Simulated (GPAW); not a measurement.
# Zn K ELNES/XANES of Zn on a Cd site in CdIn2Se4 from DFT, part 2 of 3

What would an atomic-resolution core-loss or X-ray measurement see at and around this defect? System: Zn on a Cd site in CdIn2Se4.

GPAW 26.7.0; X-ray absorption from dipole matrix elements to empty bands, plane-wave PAW PBE.

So far. Step 3 (Ground state of the crystal): The mesh shows a gap of 0.78 eV. The excited electron is kept all the same, which keeps the cell neutral.

## (5) Spectrum with XCH, Zn atom 5

The holes are 7.3 Å apart. In GPAW the data set carries the hole's charge, so charge=0 means a charged cell and charge=-1 a neutral one. The excited electron is kept in the cell, where it fills the lowest empty states and screens the hole. After the field has converged, empty bands are computed with the density fixed and the dipole matrix elements are summed.

The absorber has 2 Se at 2.51 Å and 2 Se at 2.52 Å (tetrahedral; the defect atom itself).

xas.py

```python
import numpy as np
from ase import Atoms
from ase.parallel import parprint, paropen
from gpaw import GPAW, PW, FermiDirac, Mixer, MixerDif, setup_paths
from gpaw.test import gen
setup_paths.insert(0, '.')
gen('Zn', name='fch1s', xcname='PBE', corehole=(1, 0, 1), write_xml=True)
from gpaw.mpi import world
world.barrier()

atoms = Atoms('In4ZnCdSe8',
    cell=[[-2.91963597, 2.91963597, 5.99435028],
     [2.91963597, -2.91963597, 5.99435028],
     [5.83927194, 5.83927194, 0]],
    scaled_positions=[[0.0001751, 0.4998643, 0.2462806],
     [0.4998643, 0.0001751, 0.7537194],
     [0.4998643, 0.0001751, 0.2462806],
     [0.0001751, 0.4998643, 0.7537194],
     [0.4990899, 0.4990899, 0],
     [0.0001915, 0.0001915, 0.5],
     [0.650503, 0.1308173, 0],
     [0.1567951, 0.6065221, 0.5],
     [0.612679, 0.612679, 0.2563339],
     [0.1153284, 0.1153284, 0.7770662],
     [0.1308173, 0.650503, 0],
     [0.6065221, 0.1567951, 0.5],
     [0.1153284, 0.1153284, 0.2229338],
     [0.612679, 0.612679, 0.7436661]],
    pbc=True)
atoms.calc = calc = GPAW(legacy_gpaw=True, mode=PW(400, force_complex_dtype=True), xc='PBE', setups={4: 'fch1s'},
    kpts={'size': (2, 2, 2), 'gamma': True}, occupations=FermiDirac(0.04),
    charge=-1, mixer=Mixer(0.1, 5, 50), maxiter=150,
    convergence={'density': 0.0001, 'eigenstates': 1e-6}, txt='scf.txt')
energy = atoms.get_potential_energy() + calc.get_reference_energy()
ef = calc.get_fermi_level()
out = dict(energy=energy, fermi=ef, forces=atoms.get_forces().tolist())
parprint(f'all-electron energy {energy:.4f} eV, Fermi level {ef:.4f} eV')
ev = np.array([[calc.get_eigenvalues(k, s) for k in range(len(calc.get_ibz_k_points()))] for s in range(calc.get_number_of_spins())])
out['homo'], out['lumo'], out['counts'] = ev[ev < ef].max(), ev[ev > ef].min(), sorted(set((ev < ef).sum((0, 2)).tolist()))
out['filled'] = (ev[:, 0] < ef).sum(1).tolist()

from ase.units import Ha
from gpaw.xas import dipole_matrix_elements
nb = int(calc.get_number_of_electrons() / 2) + 191
top, nb = nb, nb + 8 + nb // 12
nscf = calc.fixed_density(kpts={'size': (2, 2, 2), 'gamma': True}, nbands=nb,
    convergence={'bands': top, 'eigenstates': 5e-3}, maxiter=60, txt='nscf.txt')
cell = atoms.cell.array
ops = [cell.T @ U.T @ np.linalg.inv(cell.T) for U in nscf.wfs.kd.symmetry.op_scc]
filled = [62]  # bands filled in the ground state, by spin
E = np.arange(-6, 28, 0.1)
fwhm = np.interp(E, [4, 25], [1.67, 3.5])
Y, X, zero, highest = 0, 0, 1e9, 1e9
for spin in range(nscf.get_number_of_spins()):
    wfs = nscf.wfs
    mine = wfs.bd.get_slice()  # this rank's bands
    A = dipole_matrix_elements(wfs.setups[4])
    eps = np.zeros((wfs.kd.nibzkpts, nb))
    d = np.zeros((3, A.shape[1], wfs.kd.nibzkpts, nb), complex)
    for kpt in wfs.kpt_u:
        if kpt.s == spin and 4 in kpt.P_ani:
            eps[kpt.k, mine] = kpt.eps_n * Ha
            d[:, :, kpt.k, mine] = (kpt.weight * wfs.nspins / 2) ** 0.5 * np.inner(A, kpt.P_ani[4])
    world.sum(eps)
    world.sum(d)
    T = np.einsum('amkn,bmkn->abkn', d, d.conj()).real
    T = sum(np.einsum('ai,ijkn,bj->abkn', R, T, R) for R in ops) / len(ops)
    empty = np.ones_like(eps, bool) & (np.arange(nb) >= filled[spin])
    zero, highest = min(zero, eps[empty].min()), min(highest, eps[:, top - 1].min())
    lines = [(eps, T, empty)] if spin == 0 else lines + [(eps, T, empty)]
for eps, T, empty in lines:
    f = np.einsum('aakn->akn', T).reshape(3, -1)
    x = eps.ravel() - zero
    w = np.interp(x, E, fwhm) / 2.35482
    g = np.exp(-0.5 * ((E[:, None] - x) / w) ** 2) / (w * (2 * np.pi) ** 0.5)
    Y = Y + (f * empty.ravel()) @ g.T
    X = X + (f * ~empty.ravel()) @ g.T
out.update(E=E.round(2).tolist(), xas=Y.tolist(), xes=X.tolist(), zero=zero, valid=highest - zero, nk=len(eps), nb=nb)
for i in range(0, len(E), 10):
    parprint(f'{E[i]:7.2f}', *(f'{v:10.3e}' for v in Y[:, i]))
import json
with paropen('out.json', 'w') as f:
    json.dump(out, f)
```

Run with:

```console
OMP_NUM_THREADS=1 mpirun -n 4 gpaw python xas.py
```

Numbers of over 12 decimals in the logs are rounded to 6 here.

The program printed:

```text
Input parameters:
  charge: -1
  convergence: {density: 0.0001,
                eigenstates: 1e-06}
  kpts: {gamma: True,
         size: (2, 2, 2)}
  maxiter: 150
  mixer: {backend: pulay,
          beta: 0.1,
          method: separate,
          nmaxold: 5,
          weight: 50}
  mode: {ecut: 400.0,
         force_complex_dtype: True,
         name: pw}
  occupations: {fixmagmom: False,
                name: fermi-dirac,
                width: 0.04}
  setups: {4: fch1s}
  xc: PBE

Initialize ...

[... PAW data sets ...]

Reference energy: -1360065.608036  # eV

Spin-paired calculation

[... convergence settings ...]
Symmetries present (total): 4
  [... symmetry matrices ...]

8 k-points: 2 x 2 x 2 Monkhorst-Pack grid + [1/4,1/4,1/4]
6 k-points in the irreducible part of the Brillouin zone
       k-points in crystal coordinates                weights
   0:     0.00000000    0.00000000    0.00000000          1/8
   1:     0.00000000    0.00000000    0.50000000          1/8
   2:     0.50000000    0.00000000    0.00000000          2/8
   3:     0.50000000    0.00000000    0.50000000          2/8
   4:     0.50000000    0.50000000    0.00000000          1/8
   5:     0.50000000    0.50000000    0.50000000          1/8

Wave functions: Plane wave expansion
  Cutoff energy: 400.000 eV
  Number of coefficients (min, max): 7396, 7470
  Pulay-stress correction: 0.000000 eV/Ang^3 (de/decut=0.000000)
  Using FFTW library
  Wavefunction extrapolation:
    Improved wavefunction reuse through dual PAW basis

Occupation numbers: Fermi-Dirac:
  width: 0.0400  # eV

Eigensolver
   Davidson(niter=2)

Densities:
  Coarse grid: 35*35*40 grid
  Fine grid: 70*70*80 grid
  Total Charge: 0.000000

Density mixing:
  Method: separate
  Backend: pulay
  Linear mixing parameter: 0.1
  old densities: 5
  Width of damping distribution: 1.1
  Damping of long wavelength oscillations: 50

[... Hamiltonian set-up ...]
Number of atoms: 14
Number of atomic orbitals: 86
Number of bands in calculation: 79
Number of valence electrons: 125
Bands to converge: occupied

... initialized

Initializing position-dependent things.

Density initialized from atomic densities
Creating initial wave functions:
  79 bands from LCAO basis set

                         Se
                Se

                  Se
            Zn         In
         Se            Se
              In            In
               Se         Se
                   In
                Se
                     Cd

Atomic positions and initial magnetic moments

Positions:
   0 In     2.897010   -0.020811    2.997411    ( 0.0000,  0.0000,  0.0000)
   1 In     2.942262    5.860083    2.997411    ( 0.0000,  0.0000,  0.0000)
   2 In    -0.020811    2.897010    2.997411    ( 0.0000,  0.0000,  0.0000)
   3 In     5.860083    2.942262    2.997411    ( 0.0000,  0.0000,  0.0000)
   4 Zn    -0.000000    0.000000    5.983439    ( 0.0000,  0.0000,  0.0000)
   5 Cd     2.919636    2.919636    0.002296    ( 0.0000,  0.0000,  0.0000)
   6 Se    -1.517293    1.517293    4.683508    ( 0.0000,  0.0000,  0.0000)
[...]
11 Se     1.606597    4.232675    4.575591    ( 0.0000,  0.0000,  0.0000)
  12 Se     1.301771    1.301771    1.382638    ( 0.0000,  0.0000,  0.0000)
  13 Se     4.342469    4.342469    7.345225    ( 0.0000,  0.0000,  0.0000)

Unit cell:
           periodic     x           y           z      points  spacing
  1. axis:    yes   -2.919636    2.919636    5.994350    35     0.1943
  2. axis:    yes    2.919636   -2.919636    5.994350    35     0.1943
  3. axis:    yes    5.839272    5.839272    0.000000    40     0.2064

  Lengths:   7.278790   7.278790   8.257978
  Angles:   90.000000  90.000000  69.119183

Effective grid spacing dv^(1/3) = 0.2028

iter:   1   -60.206727
iter:   2   -57.530436   -1.72  -1.14
iter:   3   -55.628961   -1.38  -1.24
iter:   4   -55.581333   -2.56  -1.47
iter:   5   -55.529193   -2.50  -1.60
iter:   6   -55.501166   -2.96  -2.03
iter:   7   -55.485783c  -3.19  -2.28
iter:   8   -55.481866c  -4.34  -2.65
iter:   9   -55.481413c  -4.83  -2.86
iter:  10   -55.481361c  -5.48  -3.16
iter:  11   -55.481328c  -6.42c -3.31
iter:  12   -55.481324c  -5.85  -3.36
iter:  13   -55.481333c  -6.94c -3.69
iter:  14   -55.481351c  -6.68c -3.82
iter:  15   -55.481352c  -7.68c -4.21c

Converged after 15 iterations.

Dipole moment: (-0.000000, -0.000000, -26.537166) |e|*Ang

Energy contributions relative to reference atoms: (reference = -1360065.608036)

Kinetic:       +151.437960
Potential:     -144.357556
External:        +0.000000
XC:             -63.462106
Entropy (-ST):   -0.017238
Local:           +0.908968
SIC:             +0.000000
--------------------------
Free energy:    -55.489972
Extrapolated:   -55.481352

Showing only first 2 kpts
 Kpt  Band  Eigenvalues  Occupancy
  0    60      3.49144    2.00000
  0    61      3.60067    2.00000
  0    62      4.15425    2.00000
  0    63      4.94859    1.99669

  1    60      3.06134    2.00000
  1    61      3.54002    2.00000
  1    62      5.31880    0.10923
[...]
Fermi level: 5.20474

No gap
No difference between direct/indirect transitions

Forces in eV/Ang:
  0 In   -0.03920    0.39152    0.02055
  1 In    0.03920   -0.39152    0.02055
  2 In    0.39152   -0.03920    0.02055
  3 In   -0.39152    0.03920    0.02055
  4 Zn   -0.00000    0.00000   -0.00323
  5 Cd    0.00000    0.00000   -0.00339
  6 Se    0.09602   -0.09602    0.37891
[...]
11 Se   -0.07050    0.07050    0.11276
 12 Se   -0.01530   -0.01530   -0.10126
 13 Se    0.10779    0.10779   -0.42866
Scalar-relativistic atomic PBE calculation for Zn (Zinc, Z=30)
Core hole in 1s state (1s occupation: 1.0)
600 radial gridpoints.
|------------------------------------------------|
|------------------------------------------------|
[... the atom generator's iteration count ...]

Energy contributions:
-------------------------
Kinetic:    +1457.970091
XC:           -62.631801
Potential:  -2834.535616
-------------------------
Total:      -1439.197326

state      eigenvalue         ekin         rmax
-----------------------------------------------
1s^1.0 :  -363.089361   458.784609        0.033
2s^2.0 :   -45.681210    90.109297        0.185
2p^6.0 :   -40.586365    89.039872        0.147
3s^2.0 :    -5.602745    20.202422        0.571
3p^6.0 :    -3.926114    18.237897        0.568
3d^10.0:    -1.022506    13.067112        0.532
4s^2.0 :    -0.591866     2.112153        1.874
4p^0.0 :    -0.335189     1.283448        2.317
-----------------------------------------------
(units: Bohr and Hartree)

Generating PAW setup
Kinetic energy of the core from tauc = 1335.832873827155
Cutoffs:
rc(s)=2.430
rc(p)=2.400
rc(d)=2.230
rc(vbar)=2.260
rc(comp)=2.200
rc(nct)=2.430

Kinetic energy of the core states: 1323.074664
Charge: 1.0
Core electrons: 17.0
Valence electrons: 12.0
Pseudo-core charge: 0.062099
Shape function alpha=2.066
Pseudo-electron charge 3.417638
state    eigenvalue         norm
--------------------------------
4s(2) :    -0.591866     1.201133
*s    :     0.408134
4p(0) :    -0.335189     1.021145
*p    :     0.664811
3d(10):    -1.022506     0.095327
*d    :    -0.022506
--------------------------------

Diagonalizing with gridspacing h=0.050

state   all-electron     PAW
-------------------------------
4s:      -0.591866    -0.592148
4p:      -0.335189    -0.335391
3d:      -1.022506    -1.022962
*f:                   -0.019081
-------------------------------
all-electron energy -1360121.0894 eV, Fermi level 5.2047 eV
[...]
25.00  1.651e-07  1.651e-07  1.514e-07
  26.00  1.669e-07  1.669e-07  1.476e-07
  27.00  1.540e-07  1.540e-07  1.622e-07
```

It took 2.1 min on 4 MPI ranks of Arm Neoverse V1, shared host; peak memory 0.4 GiB.

The Zn K spectrum, Zn atom 5, excited-electron core hole (neutral cell) (energy from the bottom of the conduction band, which holds the excited electron; intensity scaled to a mean of 1 over the first 20 eV):

```tsv
E (eV)	isotropic	ε ∥ x	ε ∥ z
-2.0	0.00	0.00	0.00
-1.5	0.00	0.00	0.00
-1.0	0.00	0.00	0.00
-0.5	0.01	0.01	0.00
0.0	0.02	0.03	0.01
0.5	0.07	0.09	0.03
1.0	0.15	0.20	0.07
1.5	0.29	0.38	0.13
2.0	0.47	0.59	0.22
2.5	0.70	0.81	0.47
3.0	1.05	1.05	1.06
3.5	1.54	1.30	2.01
4.0	1.99	1.53	2.92
4.5	2.21	1.71	3.21
5.0	2.13	1.82	2.73
5.5	1.83	1.86	1.78
6.0	1.51	1.80	0.94
6.5	1.24	1.62	0.48
7.0	1.03	1.40	0.31
7.5	0.93	1.22	0.34
8.0	0.90	1.10	0.50
8.5	0.91	1.01	0.71
9.0	0.95	0.96	0.94
9.5	1.02	0.95	1.17
10.0	1.11	0.98	1.37
10.5	1.18	1.02	1.49
11.0	1.20	1.05	1.49
11.5	1.18	1.06	1.41
12.0	1.13	1.05	1.30
12.5	1.07	1.02	1.16
13.0	0.98	0.97	0.99
13.5	0.87	0.90	0.80
14.0	0.76	0.82	0.63
14.5	0.66	0.73	0.53
15.0	0.61	0.67	0.50
15.5	0.62	0.66	0.54
16.0	0.68	0.71	0.63
16.5	0.79	0.81	0.75
17.0	0.90	0.91	0.88
17.5	0.97	0.97	0.98
18.0	0.99	0.97	1.03
18.5	0.96	0.93	1.03
19.0	0.91	0.87	0.99
19.5	0.85	0.82	0.91
20.0	0.80	0.78	0.83
20.5	0.75	0.76	0.74
21.0	0.72	0.75	0.66
21.5	0.70	0.73	0.63
22.0	0.70	0.73	0.64
22.5	0.72	0.74	0.70
23.0	0.78	0.77	0.78
23.5	0.84	0.83	0.87
24.0	0.90	0.90	0.92
24.5	0.95	0.96	0.93
25.0	0.97	1.00	0.92
25.5	0.98	1.02	0.90
26.0	0.97	1.01	0.89
26.5	0.96	0.98	0.92
27.0	0.95	0.93	0.98
27.5	0.94	0.88	1.05
```

Main maxima below 27 eV (height): 4.6 eV (2.22), 11.0 eV (1.20), 18.0 eV (0.99) and 25.4 eV (0.98). A K edge sees empty p states on the absorber.

The total-energy difference is 9691.74 eV. One term is added: -30.96 eV, since the hole is spin-paired here and a spin-polarised one costs that much less in the free atom (computed apart). The photon energy is then 9660.78 eV. The tabulated edge of the element is 9659 eV. The functional leaves an error of a few eV in such absolute values.

## (6) Reference energy of the cell

The absorbing element, whose data set is made anew, changes for the next run, so it gets a reference energy of its own.

scf.py

```python
import numpy as np
from ase import Atoms
from ase.parallel import parprint, paropen
from gpaw import GPAW, PW, FermiDirac, Mixer, MixerDif, setup_paths
from gpaw.test import gen
setup_paths.insert(0, '.')
gen('Se', name='nch1s', xcname='PBE', corehole=(1, 0, 0), write_xml=True)
from gpaw.mpi import world
world.barrier()

atoms = Atoms('In4ZnCdSe8',
    cell=[[-2.91963597, 2.91963597, 5.99435028],
     [2.91963597, -2.91963597, 5.99435028],
     [5.83927194, 5.83927194, 0]],
    scaled_positions=[[0.0001751, 0.4998643, 0.2462806],
     [0.4998643, 0.0001751, 0.7537194],
     [0.4998643, 0.0001751, 0.2462806],
     [0.0001751, 0.4998643, 0.7537194],
     [0.4990899, 0.4990899, 0],
     [0.0001915, 0.0001915, 0.5],
     [0.650503, 0.1308173, 0],
     [0.1567951, 0.6065221, 0.5],
     [0.612679, 0.612679, 0.2563339],
     [0.1153284, 0.1153284, 0.7770662],
     [0.1308173, 0.650503, 0],
     [0.6065221, 0.1567951, 0.5],
     [0.1153284, 0.1153284, 0.2229338],
     [0.612679, 0.612679, 0.7436661]],
    pbc=True)
atoms.calc = calc = GPAW(legacy_gpaw=True, mode=PW(400, force_complex_dtype=True), xc='PBE', setups={8: 'nch1s'},
    kpts={'size': (2, 2, 2), 'gamma': True}, occupations=FermiDirac(0.02),
    charge=0, mixer=Mixer(0.1, 5, 50), maxiter=150,
    convergence={'density': 0.0001, 'eigenstates': 1e-6}, txt='scf.txt')
energy = atoms.get_potential_energy() + calc.get_reference_energy()
ef = calc.get_fermi_level()
out = dict(energy=energy, fermi=ef, forces=atoms.get_forces().tolist())
parprint(f'all-electron energy {energy:.4f} eV, Fermi level {ef:.4f} eV')
ev = np.array([[calc.get_eigenvalues(k, s) for k in range(len(calc.get_ibz_k_points()))] for s in range(calc.get_number_of_spins())])
out['homo'], out['lumo'], out['counts'] = ev[ev < ef].max(), ev[ev > ef].min(), sorted(set((ev < ef).sum((0, 2)).tolist()))
out['filled'] = (ev[:, 0] < ef).sum(1).tolist()
import json
with paropen('out.json', 'w') as f:
    json.dump(out, f)
```

Run with:

```console
OMP_NUM_THREADS=1 mpirun -n 4 gpaw python scf.py
```

The program printed:

```text
Input parameters:
  convergence: {density: 0.0001,
                eigenstates: 1e-06}
  kpts: {gamma: True,
         size: (2, 2, 2)}
  maxiter: 150
  mixer: {backend: pulay,
          beta: 0.1,
          method: separate,
          nmaxold: 5,
          weight: 50}
  mode: {ecut: 400.0,
         force_complex_dtype: True,
         name: pw}
  occupations: {fixmagmom: False,
                name: fermi-dirac,
[...]
4s(2) :    -0.634914     1.091049
*s    :     0.365086
4p(4) :    -0.239319     1.027021
*p    :     0.760681
*d    :     0.000000
--------------------------------

Diagonalizing with gridspacing h=0.050

state   all-electron     PAW
-------------------------------
4s:      -0.634914    -0.635422
4p:      -0.239319    -0.239692
*d:                    0.039336
*f:                    0.072876
-------------------------------
all-electron energy -1369812.8254 eV, Fermi level 3.8357 eV
[key lines of the parts left out:]
Converged after 14 iterations.
Dipole moment: (-0.000000, -0.000000, -26.702681) |e|*Ang
Free energy:    -48.443900
Fermi level: 3.83569
```

Wall time 33 s (4 MPI ranks); peak memory 0.27 GiB; 2.2 min of CPU time.

Reference energy: -1369812.825 eV with the cores included.

(Part 2 of 3 ends here.)

[Banner, clock and machine lines of the logs are left out without a mark of their own.]

[Logs are printed without paths, hosts, clocks, repeated set-up lines and the standing remarks that a program may print on its own settings, such as how far it seeks lower states.]

[Hosts, paths, dates, database ids (printed as entryN), source tags and the programs' standing remarks are cut or masked in the printed files.]

[Lists of maxima count a maximum above −3 eV only where it reaches 4 % of the highest in the window and stands out from its surroundings by 2 % of it (1.5 % where it reaches 55 %); shoulders and weaker maxima are passed over, and of the rest the first, up to two pre-edge ones and the few strongest are named.]
